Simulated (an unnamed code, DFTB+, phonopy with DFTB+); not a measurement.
**CdF2 (Fm-3m): a ladder of cost for phonons**

What does a cheap method lose on the vibrations of CdF2 (Fm-3m)?

Main program and level: unnamed code; DFT LDA, scalar-relativistic, plane waves, PAW (first level).

## Step 1: Set-up

It takes space group Fm-3m (No. 225, cubic). Conventional cell: a = 5.388 Å, b = 5.388 Å, c = 5.388 Å, α = 90.00°, β = 90.00°, γ = 90.00°. Cd has 8 F at 2.33 Å nearest. Nearest to F lie 4 Cd at 2.33 Å. Farther neighbours and most contacts between anions are not listed.

## Step 2: A first look

A cheap run with smearing and empty bands tells whether the crystal has a gap, which sets the smearing width and the k meshes later on.

input.yaml

```yaml
crystal:
  lattice:
    - [-2.694, 0.0, 2.694]
    - [0.0, 2.694, 2.694]
    - [-2.694, 2.694, 0.0]
  atoms:
    - { symbol: Cd, position: [0.0, 0.0, 0.0] }
    - { symbol: F, position: [0.75, 0.75, 0.75] }
    - { symbol: F, position: [0.25, 0.25, 0.25] }
kpoints:
  mp_grid: { grid: [6, 6, 6] }
hamiltonian:
  xc: lda
scf:
  occupations: { method: gaussian, width: 0.1 }
output:
  forces: true
  stress: true
  eigenvalues: true
```

On the command line:

```console
> dft run input.yaml --threads 2 --pin off --max-ram 5120MiB --backend cpu --events-out ev --progress --plain --runs-dir out
```

Numbers of over 12 decimals in the logs are rounded to 6 here.

The program printed:

```text
Engine: dft, x86_64-unknown-linux-gnu
Pseudopotentials: kind: paw
Pseudopotential: Cd, paw, valence charge 20, recommended cutoff 420 eV (normal), Cd.paw
Pseudopotential: F, paw, valence charge 7, recommended cutoff 420 eV (normal), F.paw
Functional definition: SPW92
  exchange = slater_x
  correlation = pw_c
Crystal: 3 atoms, lattice volume = 39.104 Å³
Basis set: ecut = 420 eV, 749 PW (Γ)
Bands: 21, of which v1, the nominal top of the filled ones, is band 17 counted from 1 (16 counted from 0)
Symmetry: 48 space group operations
Space group: Fm-3m (ITA 225), of the structure as read, at distance tolerance 3.4e-5 Å
k-points: 16 of 216
Non-local potential: Cd, projectors of the file, l = 0: 3, l = 1: 2, l = 2: 2, l = 3: 1
Non-local potential: F, projectors of the file, l = 0: 2, l = 1: 2, l = 2: 1
PAW form: soft (Blöchl's): semilocal exchange-correlation on the pseudo side does not see the compensation charge
[...]
E_core_change = 0.993072  (= ΣΔE_core)
  E_smearing   = -0.000000  (= −TS)
  E_closure    = -0.000000  (closes the sum)
  Σ components = -9706.315461   (vs F -9706.315461, Δ=0.00e0)
--- Forces (eV/Å), atoms counted from 1 ---
  atom   1  Cd     0.00000000     0.00000000    -0.00000000
  atom   2  F      0.00000000     0.00000000     0.00000000
  atom   3  F     -0.00000000    -0.00000000    -0.00000000
  max |Σ_I F_I| component: 3.47e-18 eV/Å
--- Stress (GPa, compression-positive) ---
       -5.703792       0.000000       0.000000
        0.000000      -5.703792       0.000000
        0.000000      -0.000000      -5.703792
  P = ⅓ Tr σ = -5.7038 GPa (-57.038 kbar)
--- Band table (eV; the first three rows and the last of 16) ---
  k-point 0: bands = [... 13 lower, 4.9861, 5.5244, 5.5244, 5.5244, 8.8109, 18.3132, 18.3132, 18.3132]
  k-point 1: bands = [... 13 lower, 4.8061, 5.2610, 5.5369, 5.5369, 9.8027, 17.1987, 18.7180, 18.7180]
  k-point 2: bands = [... 13 lower, 4.3653, 4.3653, 5.5875, 5.5875, 11.6885, 15.7171, 19.6235, 19.6236]
  k-point 15: bands = [... 13 lower, 3.7447, 5.1423, 5.3924, 5.9800, 13.7955, 16.3736, 17.1542, 18.5078]
[key lines of the parts left out:]
SCF converged after 6 iterations
Free energy (F): -9706.315461 eV
Fermi energy:    7.399790 eV
```

Run time: 0.24 s. Hardware: 2 threads of AMD EPYC 9R45, shared host; peak memory 0.34 GiB.

Numbers from this step:

```
pressure          : -5.704 GPa
gap on the k-mesh : 2.831 eV
volume per atom   : 13.03 Å³
```

A gap of 2.8 eV opens on this mesh, so the crystal is taken as an insulator; the start stands at -5.7 GPa.

## Step 3: Relaxation

Harmonic phonons need atoms free of forces, and the cell at zero pressure is wanted, so the reference level first brings cell and atoms to rest.

input.yaml, the sections that differ from step 2:

```yaml
scf:
  occupations: { method: gaussian, width: 0.02 }
output:
  forces: true
  stress: true
  eigenvalues: true
  write_density: true
  write_potential: true
  elf: true
  volumetric_format: npy
relax:
  adjacent_minimum: "off"
  f_tol: 0.005
  max_steps: 80
  cell: { stress_tol: 0.05 }
# crystal, kpoints, hamiltonian: as in step 2
```

The program printed:

```text
[...]
Crystal: 3 atoms, lattice volume = 39.104 Å³
Basis set: ecut = 420 eV, 749 PW (Γ)
Bands: 21, of which v1, the nominal top of the filled ones, is band 17 counted from 1 (16 counted from 0)
Symmetry: 48 space group operations
[...]
k-points: 16 of 216
[...]
SCF iter   1: F=—  HF=-9706.362165 eV  |F-HF|=—  |Δ(HF+E_count)|=         —  Δρ=2.36e-2  dr2=1.56e-1  ethr=1.77e-3  ⟨swp⟩=5.1  Hψ=1394  notcnv=0
[...]
SCF iter   6: F=-9706.315461 eV  HF=-9706.315461 eV  |F-HF|=4.64e-10  |Δ(HF+E_count)|=   6.94e-9  Δρ=4.04e-6  dr2=2.87e-9  ethr=2.94e-10  ⟨swp⟩=7.4  Hψ=1919  notcnv=0
SCF 1 converged in 6 iterations: F = -9706.315461 eV  dr2 = 2.87e-9
[...]
relax step   1: F+E_penalty+E_count = -9706.31546128 eV  Δ(F+E_penalty+E_count) = +0.000e0 eV  max|allowed force component| = 4.626e-18 eV/Å  Δτ_max = 0.0000 Å  P = -5.704 GPa  Ω = 39.104 Å³  (6 SCF iters, dr2 threshold 1.00e-7 eV, accepted)
[...]
relax step   2: F+E_penalty+E_count = -9706.35984193 eV  Δ(F+E_penalty+E_count) = -4.438e-2 eV  max|allowed force component| = 2.486e-17 eV/Å  Δτ_max = 0.0000 Å  P = +0.195 GPa  Ω = 37.229 Å³  energy of the carried Pulay correction = +1.068e-2 eV  (6 SCF iters, dr2 threshold 3.00e-7 eV, accepted)
[...]
relax step   4: F+E_penalty+E_count = -9706.35161307 eV  Δ(F+E_penalty+E_count) = +7.917e-3 eV  max|allowed force component| = 2.332e-17 eV/Å  Δτ_max = 0.0000 Å  P = -0.417 GPa  Ω = 37.288 Å³  stress off target by 4.17e-1 GPa  SCF on the basis re-selected at this cell (its energy is not comparable with the rows above)  (6 SCF iters)
[...]
relax step   6: F+E_penalty+E_count = -9706.35179094 eV  Δ(F+E_penalty+E_count) = +6.532e-4 eV  max|allowed force component| = 2.120e-17 eV/Å  Δτ_max = 0.0000 Å  P = -0.018 GPa  Ω = 37.170 Å³  stress off target by 1.83e-2 GPa  SCF on the basis re-selected at this cell (its energy is not comparable with the rows above)  (4 SCF iters)
[...]
SCF converged after 4 iterations
Free energy (F): -9706.351791 eV
[...]
Internal energy: -9706.351791 eV  (E = F + TS)
E sigma→0 (E₀):  -9706.351791 eV
Fermi energy:    8.292855 eV
[...]
--- Stress (GPa, compression-positive) ---
       -0.018257       0.000000       0.000000
        0.000000      -0.018257      -0.000000
       -0.000000      -0.000000      -0.018257
  P = ⅓ Tr σ = -0.0183 GPa (-0.183 kbar)
--- Band table (eV; the first three rows and the last of 16) ---
  k-point 0: bands = [... 13 lower, 5.6527, 6.4013, 6.4013, 6.4013, 9.7993, 19.3441, 19.3441, 19.3441]
  k-point 1: bands = [... 13 lower, 5.4831, 6.0905, 6.3925, 6.3925, 10.8223, 18.2215, 19.7885, 19.7885]
  k-point 2: bands = [... 13 lower, 5.0101, 5.0829, 6.4316, 6.4316, 12.7877, 16.7262, 20.7965, 20.7965]
  k-point 15: bands = [... 13 lower, 4.4010, 5.8933, 6.0855, 6.7861, 15.0224, 17.5045, 18.0819, 19.7172]
--- Relaxed structure (4 steps of the walk, 4 accepted, 2 SCFs on fresh bases) ---
  F+E_penalty+E_count = -9706.35179094 eV   max|allowed force component| = 2.120e-17 eV/Å   (the final SCF, on the basis selected at the relaxed cell)
  cell:  # Å, volume = 37.1702 Å³
    - [-2.648835, 0, 2.648835]
    - [0, 2.648835, 2.648835]
    - [-2.648835, 2.648835, 0]
  atoms:
    - { symbol: Cd, position: [0, 0, 0] }
    - { symbol: F, position: [0.75, 0.75, 0.75] }
    - { symbol: F, position: [0.25, 0.25, 0.25] }
```

It took 1.2 s on 2 threads; peak memory 0.36 GiB; 2.1 s of CPU time.

The steps of the relaxation:

```
step  energy less that of the first step (eV)  largest force component (eV/Å)  pressure (GPa)  volume (Å³)
   1                                   0.0000                          0.0000           -5.70        39.10
   2                                  -0.0444                          0.0000            0.20        37.23
   3                                  -0.0441                          0.0000           -0.01        37.29
  4*                                  -0.0362                          0.0000           -0.42        37.29
   5                                  -0.0370                          0.0000            0.00        37.17
  6*                                  -0.0363                          0.0000           -0.02        37.17
```

Relaxation steps marked * repeat the geometry before them on a plane-wave basis chosen anew for their cell, so energy and pressure can jump there.

Forces are held to the 48 operations that the run works with; a distortion that breaks them can't arise in this run.

```csv
"conventional cell, symmetrised",before,after,change
a (Å),5.388,5.298,-1.7 %
b (Å),5.388,5.298,-1.7 %
c (Å),5.388,5.298,-1.7 %
volume (Å³/atom),13.03,12.39,-4.9 %
```

Final coordinates:

```
Cd F
1.0
    -2.64884    0.00000    2.64884
     0.00000    2.64884    2.64884
    -2.64884    2.64884    0.00000
Cd F
1 2
Direct
  0.00000 0.00000 0.00000
  0.75000 0.75000 0.75000
  0.25000 0.25000 0.25000
```

Numbers from this step:

| Quantity | Value |
| --- | --- |
| pressure | -0.01826 GPa |
| gap on the k-mesh | 3.013 eV |
| volume per atom | 12.39 Å³ |

## Step 4: Tight relaxation

Linear response wants forces and stress near zero, so the relaxation is tightened. Mesh or smearing change with it, which can move the cell a little.

input.yaml

```yaml
crystal:
  lattice:
    - [-2.6488351312, 0.0, 2.6488351312]
    - [0.0, 2.6488351312, 2.6488351312]
    - [-2.6488351312, 2.6488351312, 0.0]
  atoms:
    - { symbol: Cd, position: [0.0, 0.0, 0.0] }
    - { symbol: F, position: [0.75, 0.75, 0.75] }
    - { symbol: F, position: [0.25, 0.25, 0.25] }
kpoints:
  mp_grid: { grid: [8, 8, 8] }
hamiltonian:
  xc: lda
scf:
  occupations: { method: fixed }
output:
  forces: true
  stress: true
  eigenvalues: true
relax:
  adjacent_minimum: "off"
  f_tol: 0.001
  max_steps: 60
  cell: { stress_tol: 0.01 }
```

The program printed:

```text
[...]
Crystal: 3 atoms, lattice volume = 37.170 Å³
Basis set: ecut = 420 eV, 725 PW (Γ)
Bands: 21, of which v1, the nominal top of the filled ones, is band 17 counted from 1 (16 counted from 0)
Symmetry: 48 space group operations
[...]
k-points: 29 of 512
[...]
SCF iter   1: F=—  HF=-9706.395910 eV  |F-HF|=—  |Δ(HF+E_count)|=         —  Δρ=2.36e-2  dr2=1.46e-1  ethr=1.77e-3  ⟨swp⟩=4.1  Hψ=2172  notcnv=0  defer=41
[...]
SCF iter   6: F=-9706.351528 eV  HF=-9706.351528 eV  |F-HF|=1.12e-9  |Δ(HF+E_count)|=   5.98e-9  Δρ=4.22e-6  dr2=3.43e-9  ethr=2.94e-10  ⟨swp⟩=6.0  Hψ=2502  notcnv=0
SCF 1 converged in 6 iterations: F = -9706.351528 eV  dr2 = 3.43e-9
[...]
relax step   1: F+E_penalty+E_count = -9706.35152796 eV  Δ(F+E_penalty+E_count) = +0.000e0 eV  max|allowed force component| = 6.168e-18 eV/Å  Δτ_max = 0.0000 Å  P = -0.020 GPa  Ω = 37.170 Å³  (6 SCF iters, dr2 threshold 1.00e-7 eV, accepted)
[...]
relax step   2: F+E_penalty+E_count = -9706.35155910 eV  Δ(F+E_penalty+E_count) = -3.114e-5 eV  max|allowed force component| = 2.274e-17 eV/Å  Δτ_max = 0.0000 Å  P = -0.001 GPa  Ω = 37.165 Å³  energy of the carried Pulay correction = +3.080e-5 eV  (4 SCF iters, dr2 threshold 9.74e-10 eV, accepted)
[...]
relax step   3: F+E_penalty+E_count = -9706.35155910 eV  Δ(F+E_penalty+E_count) = -1.983e-10 eV  max|allowed force component| = 2.602e-17 eV/Å  Δτ_max = 0.0000 Å  P = -0.002 GPa  Ω = 37.165 Å³  stress off target by 1.93e-3 GPa  SCF on the basis re-selected at this cell (its energy is not comparable with the rows above)  (4 SCF iters)
basis re-selected at this cell: Δ(F+E_penalty+E_count) = -1.983e-10 eV, ΔP = -0.001 GPa vs the last step (what re-selecting the basis moved, of the pressure what is left beyond the Pulay correction that the steps carried, after the strain that the cell walked since its last selection, with what the two solves' SCF thresholds leave and, on support functions, any second-order correction that the steps lacked; it is no  [...]
SCF converged after 4 iterations
Free energy (F): -9706.351559 eV
[...]
Internal energy: -9706.351559 eV  (E = F + TS)
E sigma→0 (E₀):  -9706.351559 eV
Fermi energy:    6.809685 eV
[...]
--- Stress (GPa, compression-positive) ---
       -0.001927      -0.000000       0.000000
        0.000000      -0.001927      -0.000000
        0.000000      -0.000000      -0.001927
  P = ⅓ Tr σ = -0.0019 GPa (-0.019 kbar)
--- Band table (eV; the first three rows and the last of 29) ---
  k-point 0: bands = [... 13 lower, 5.6546, 6.4038, 6.4038, 6.4038, 9.8021, 19.3470, 19.3470, 19.3470]
  k-point 1: bands = [... 13 lower, 5.5612, 6.2497, 6.3949, 6.3949, 10.4165, 18.6200, 19.6036, 19.6036]
  k-point 2: bands = [... 13 lower, 5.2695, 5.6409, 6.4087, 6.4087, 11.7833, 17.4427, 20.2719, 20.2719]
  k-point 28: bands = [... 13 lower, 5.1451, 5.1451, 6.0643, 6.8097, 15.0468, 18.0058, 18.5627, 18.5627]
--- Relaxed structure (2 steps of the walk, 2 accepted, 1 SCFs on fresh bases) ---
[...]
cell:  # Å, volume = 37.1649 Å³
    - [-2.648711, 0, 2.648711]
    - [0, 2.648711, 2.648711]
    - [-2.648711, 2.648711, 0]
  atoms:
    - { symbol: Cd, position: [0, 0, 0] }
    - { symbol: F, position: [0.750000, 0.750000, 0.750000] }
    - { symbol: F, position: [0.25, 0.25, 0.25] }
```

It took 0.79 s on 2 threads; peak memory 0.37 GiB.

Little changed from the start: no atom moved by 0.005 Å and no cell edge by 0.1 %.

Numbers from this step:

| Property | Result |
| --- | --- |
| pressure | -0.001927 GPa |
| gap on the k-mesh | 2.992 eV |

The pressure is down to 0.002 GPa, small enough for phonons.

(Part 1 of 3 ends here.)

[Host names and launcher messages were left out of these logs when they were recorded.]

[Logs are printed without paths, hosts, clocks, repeated set-up lines and the standing remarks that a program may print on its own settings, such as how far it seeks lower states.]

[Hosts, paths, dates, database ids (printed as entryN), source tags and the programs' standing remarks are cut or masked in the printed files.]
